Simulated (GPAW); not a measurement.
# BaF2 (Frankdicksonite): optical spectrum from first principles, part 2 of 2

Aim: the dielectric function of BaF2 (Frankdicksonite), and the optical constants that follow from it.

GPAW 26.7.0; DFT, LDA, plane-wave PAW (GPAW data sets), scalar-relativistic, RPA, optical limit.

So far. Step 2 (Ground state): There is a gap, 6.42 eV on this mesh (points off the mesh can give less), so no carriers' term is needed.

**4. Dielectric function, RPA**

Transitions between filled and empty bands, summed over the zone, give the optical response, so mesh, band count and broadening shape it.

The induced potential is part of this response.

This step: DFT, LDA, plane-wave PAW (GPAW data sets), scalar-relativistic, RPA, optical limit (GPAW 26.7.0).

Input file df.py:

```python
from gpaw.response.df import DielectricFunction

df = DielectricFunction('full.gpw', frequencies={'type': 'nonlinear', 'domega0': 0.03, 'omega2': 8},
                        ecut=50,
                        eta=0.15,
                        nbands=41,
                        txt='df.txt')
for direction in ['x', 'z']:
    df.get_dielectric_function(xc='RPA', direction=direction, filename=f'df_{direction}.csv')
```

Run with:

```
OMP_NUM_THREADS=1 python df.py
```

The log of the run:

```text
Using integrator: PointIntegrator
NonLinearFrequencyDescriptor(from 0.000 to 59.487 eV, 487 points)
Nonperiodic BCs:  [False False False]
Using integrator: PointIntegrator
NonLinearFrequencyDescriptor(from 0.000 to 59.487 eV, 487 points)
Nonperiodic BCs:  [False False False]

Calculating chi0 body with:
    Ground state adapter containing:
    Number of spins: 1
    Number of kpoints: 512
    Number of irreducible kpoints: 29
    Number of completely occupied states: 12
    Number of partially occupied states: 12

    Linear response parametrization:
    q_c: [0.0, 0.0, 0.0]
    Number of frequency points: 487
    Planewave cutoff: 50.0
    Number of bands: 41
    Number of planewaves: 59
    Broadening (eta): 0.15

Integrating chi0 body.

Symmetries of q_c:
    Direct symmetries (Uq -> q): 48
    Indirect symmetries (TUq -> q): 0
In total 48 allowed symmetries.

29 groups of equivalent kpoints. 94.3359375% reduction.

Integral kind: spectral function

Calculating chi0 optical extensions with:
    Ground state adapter containing:
    Number of spins: 1
    Number of kpoints: 512
    Number of irreducible kpoints: 29
    Number of completely occupied states: 12
    Number of partially occupied states: 12

    Linear response parametrization:
    Number of frequency points: 487
    Planewave cutoff: 50.0
    Number of bands: 41
    Number of planewaves: 59
    Broadening (eta): 0.15
Integrating chi0 head and wings.

Symmetries of q_c:
    Direct symmetries (Uq -> q): 48
    Indirect symmetries (TUq -> q): 0
In total 48 allowed symmetries.

29 groups of equivalent kpoints. 94.3359375% reduction.

Integral kind: spectral function wings
```

Wall time 11 s (1 thread of Arm Neoverse V1, shared host); peak memory 0.3 GiB.

This step gave:

```
electronic dielectric constant ε∞, mean over x, y and z (by symmetry where fewer were run) : 2.300
main peak of Im epsilon, first axis                                                        : 9.684 eV
```

The Im ε, E ∥ x or z has structure finer than the step of the table below, so its rows give means over 0.5 eV, whole bins alone (the curve runs from 0 to 14.0 eV). Peaks (eV: height): 9.68: 3.95, 11.87: 2.35.

Values under the direct gap are tails of Lorentzian lines. The Im ε, E ∥ x or z by photon energy; means over each step:

photon energy (eV), Im ε, E ∥ x or z and a bar:
```
      0.5       0.00 
      1.0       0.00 
      1.5       0.00 
      2.0       0.01 
      2.5       0.01 
      3.0       0.01 
      3.5       0.01 
      4.0       0.02 
      4.5       0.02 
      5.0       0.03 
      5.5       0.04 
      6.0       0.06 #
      6.5       0.16 #
      7.0       0.41 ####
      7.5       0.72 ######
      8.0       0.97 #########
      8.5       1.18 ##########
      9.0       1.83 ################
      9.5       3.40 ##############################
     10.0       3.14 ############################
     10.5       2.88 #########################
     11.0       1.88 #################
     11.5       1.66 ###############
     12.0       2.10 ###################
     12.5       1.35 ############
     13.0       0.72 ######
     13.5       0.57 #####
```

Table of Re ε, E ∥ x or z by photon energy:

photon energy (eV), Re ε, E ∥ x or z and a bar:
```
      0.0       2.30 ################
      0.5       2.30 ################
      1.0       2.31 ################
      1.5       2.32 ################
      2.0       2.34 ################
      2.5       2.36 ################
      3.0       2.39 #################
      3.5       2.43 #################
      4.0       2.48 #################
      4.5       2.54 ##################
      5.0       2.62 ##################
      5.5       2.72 ###################
      6.0       2.88 #####################
      6.5       3.11 #######################
      7.0       3.18 #######################
      7.5       3.49 ##########################
      8.0       3.47 ##########################
      8.5       3.74 ############################
      9.0       4.01 ##############################
      9.5       3.52 ##########################
     10.0       1.70 ###########
     10.5       0.98 #####
     11.0       0.71 ###
     11.5       1.44 #########
     12.0       0.62 ##
     12.5       0.40 
     13.0       0.62 ##
     13.5       1.17 ######
```

The loss function −Im 1/ε at q → 0, E ∥ x or z has structure finer than the step of the table below, so its rows give means over 0.5 eV, whole bins alone (the curve runs from 0 to 14.0 eV). Peaks (eV: height): 11.18: 0.494, 12.83: 0.957.

Values under the direct gap are tails of Lorentzian lines. Loss function −Im 1/ε at q → 0, E ∥ x or z against energy loss; means over each step:

| energy loss (eV) | loss function −Im 1/ε at q → 0, E ∥ x or z |
| --- | --- |
| 0.5 | 2.6e-4 |
| 1.0 | 5.3e-4 |
| 1.5 | 8.1e-4 |
| 2.0 | 0.00110 |
| 2.5 | 0.00142 |
| 3.0 | 0.00177 |
| 3.5 | 0.00217 |
| 4.0 | 0.00265 |
| 4.5 | 0.00323 |
| 5.0 | 0.00399 |
| 5.5 | 0.00510 |
| 6.0 | 0.00731 |
| 6.5 | 0.0161 |
| 7.0 | 0.0381 |
| 7.5 | 0.0582 |
| 8.0 | 0.0771 |
| 8.5 | 0.0797 |
| 9.0 | 0.0937 |
| 9.5 | 0.147 |
| 10.0 | 0.244 |
| 10.5 | 0.310 |
| 11.0 | 0.459 |
| 11.5 | 0.371 |
| 12.0 | 0.433 |
| 12.5 | 0.696 |
| 13.0 | 0.786 |
| 13.5 | 0.349 |

The Im ε, E ∥ x or z has structure finer than the step of the table below, so its rows give means over 0.25 eV, whole bins alone (the curve runs from 0 to 14.0 eV). Peaks (eV: height): without local fields 9.684: 4.35, 11.866: 2.57; with local fields 9.684: 3.95, 11.866: 2.35.

Values under the direct gap are tails of Lorentzian lines. The Im ε, E ∥ x or z by photon energy; means over each step:

| photon energy (eV) | without local fields | with local fields |
| --- | --- | --- |
| 0.25 | 8.0e-4 | 6.9e-4 |
| 0.50 | 0.00161 | 0.00139 |
| 0.75 | 0.00244 | 0.00209 |
| 1.00 | 0.00328 | 0.00282 |
| 1.25 | 0.00414 | 0.00356 |
| 1.50 | 0.00504 | 0.00434 |
| 1.75 | 0.00598 | 0.00515 |
| 2.00 | 0.00698 | 0.00601 |
| 2.25 | 0.00803 | 0.00693 |
| 2.50 | 0.00915 | 0.00790 |
| 2.75 | 0.0104 | 0.00897 |
| 3.00 | 0.0117 | 0.0101 |
| 3.25 | 0.0132 | 0.0114 |
| 3.50 | 0.0148 | 0.0128 |
| 3.75 | 0.0166 | 0.0144 |
| 4.00 | 0.0186 | 0.0162 |
| 4.25 | 0.0210 | 0.0183 |
| 4.50 | 0.0238 | 0.0208 |
| 4.75 | 0.0270 | 0.0237 |
| 5.00 | 0.0310 | 0.0273 |
| 5.25 | 0.0360 | 0.0318 |
| 5.50 | 0.0426 | 0.0377 |
| 5.75 | 0.0517 | 0.0460 |
| 6.00 | 0.0662 | 0.0593 |
| 6.25 | 0.0975 | 0.0883 |
| 6.50 | 0.168 | 0.153 |
| 6.75 | 0.328 | 0.302 |
| 7.00 | 0.466 | 0.432 |
| 7.25 | 0.508 | 0.465 |
| 7.50 | 0.816 | 0.744 |
| 7.75 | 0.935 | 0.855 |
| 8.00 | 1.09 | 0.985 |
| 8.25 | 1.13 | 1.02 |
| 8.50 | 1.31 | 1.13 |
| 8.75 | 1.70 | 1.49 |
| 9.00 | 1.83 | 1.69 |
| 9.25 | 2.82 | 2.67 |
| 9.50 | 3.70 | 3.41 |
| 9.75 | 4.07 | 3.71 |
| 10.00 | 3.39 | 3.05 |
| 10.25 | 3.38 | 2.98 |
| 10.50 | 3.32 | 3.01 |
| 10.75 | 2.55 | 2.32 |
| 11.00 | 2.07 | 1.88 |
| 11.25 | 1.68 | 1.53 |
| 11.50 | 1.78 | 1.56 |
| 11.75 | 2.43 | 2.16 |
| 12.00 | 2.29 | 2.17 |
| 12.25 | 1.69 | 1.66 |
| 12.50 | 1.40 | 1.36 |
| 12.75 | 1.05 | 1.01 |
| 13.00 | 0.737 | 0.699 |
| 13.25 | 0.615 | 0.574 |
| 13.50 | 0.580 | 0.532 |
| 13.75 | 0.830 | 0.767 |

Table of refractive index n and extinction k by photon energy:

| photon energy (eV) | n | k |
| --- | --- | --- |
| 0.0 | 1.52 | 0 |
| 0.5 | 1.52 | 4.6e-4 |
| 1.0 | 1.52 | 9.3e-4 |
| 1.5 | 1.52 | 0.00142 |
| 2.0 | 1.53 | 0.00196 |
| 2.5 | 1.54 | 0.00257 |
| 3.0 | 1.55 | 0.00327 |
| 3.5 | 1.56 | 0.00411 |
| 4.0 | 1.57 | 0.00515 |
| 4.5 | 1.59 | 0.00651 |
| 5.0 | 1.62 | 0.00841 |
| 5.5 | 1.65 | 0.0114 |
| 6.0 | 1.70 | 0.0173 |
| 6.5 | 1.76 | 0.0439 |
| 7.0 | 1.79 | 0.123 |
| 7.5 | 1.88 | 0.200 |
| 8.0 | 1.88 | 0.264 |
| 8.5 | 1.95 | 0.283 |
| 9.0 | 2.04 | 0.398 |
| 9.5 | 2.05 | 0.824 |
| 10.0 | 1.61 | 0.942 |
| 10.5 | 1.45 | 1.07 |
| 11.0 | 1.17 | 0.811 |
| 11.5 | 1.33 | 0.570 |
| 12.0 | 1.20 | 0.910 |
| 12.5 | 0.958 | 0.721 |
| 13.0 | 0.880 | 0.386 |
| 13.5 | 1.11 | 0.233 |

From ε follow the optical constants at some laser and lamp lines:

| wavelength (nm) | n | k | R (%) | 1/α |
| --- | --- | --- | --- | --- |
| 1550 | 1.52 | 0.001 | 4.2 | 167 µm |
| 633 | 1.53 | 0.002 | 4.4 | 26 µm |
| 450 | 1.54 | 0.003 | 4.5 | 12 µm |
| 405 | 1.55 | 0.003 | 4.6 | 9.6 µm |
| 365 | 1.56 | 0.004 | 4.7 | 7.4 µm |
| 308 | 1.57 | 0.005 | 5.0 | 4.7 µm |
| 193 | 1.75 | 0.038 | 7.5 | 409 nm |

Below the direct gap, k and the depth come from the tails of the Lorentzian lines, not from transitions.

Rows near the edge hang on the gap, which this functional as a rule makes too small, and phonon-assisted absorption is left out.

**5. Summary of results**

```yaml
electronic_dielectric_constant_eps_infinity_mean_over_x_y_and_z_by_symmetry_where_fewer_were_run_rpa: 2.30
main_peak_of_im_epsilon_first_axis: 9.68 eV
```

**Reading.** At this level (LDA, RPA) BaF2 has ε∞ = 2.30 and n = 1.52 at 1550 nm, and Im ε peaks at 9.7 eV. On the mesh the gap is 6.40 eV and the least direct gap 6.49 eV, so on this mesh the band edges lie at different points. Local fields change the static value along x from 2.52 to 2.30 (-9 %). Distinct maxima of Im ε, read by a parabola through the highest points, lie at 9.68 eV (3.9), 10.44 eV (3.2) and 11.87 eV (2.3). Excitons and phonon-assisted transitions are missing; LDA gaps are as a rule too small, which pulls the onset down and ε∞ up. Spin-orbit coupling is left out although heavy atoms are present. The sum runs over mesh points, so small or evenly spaced maxima can still be ripples of the mesh. In this version of GPAW the matrix elements of the optical limit are incomplete, which can lower ε − 1 by up to a tenth where first-row anions or d states rule, and shift it by more in d metals.

[Machine, clock and banner lines and Python warnings are left out of the logs.]

[Logs are printed without paths, hosts, clocks, repeated set-up lines and the standing remarks that a program may print on its own settings, such as how far it seeks lower states.]

[Hosts, paths, dates, database ids (printed as entryN), source tags and the programs' standing remarks are cut or masked in the printed files.]
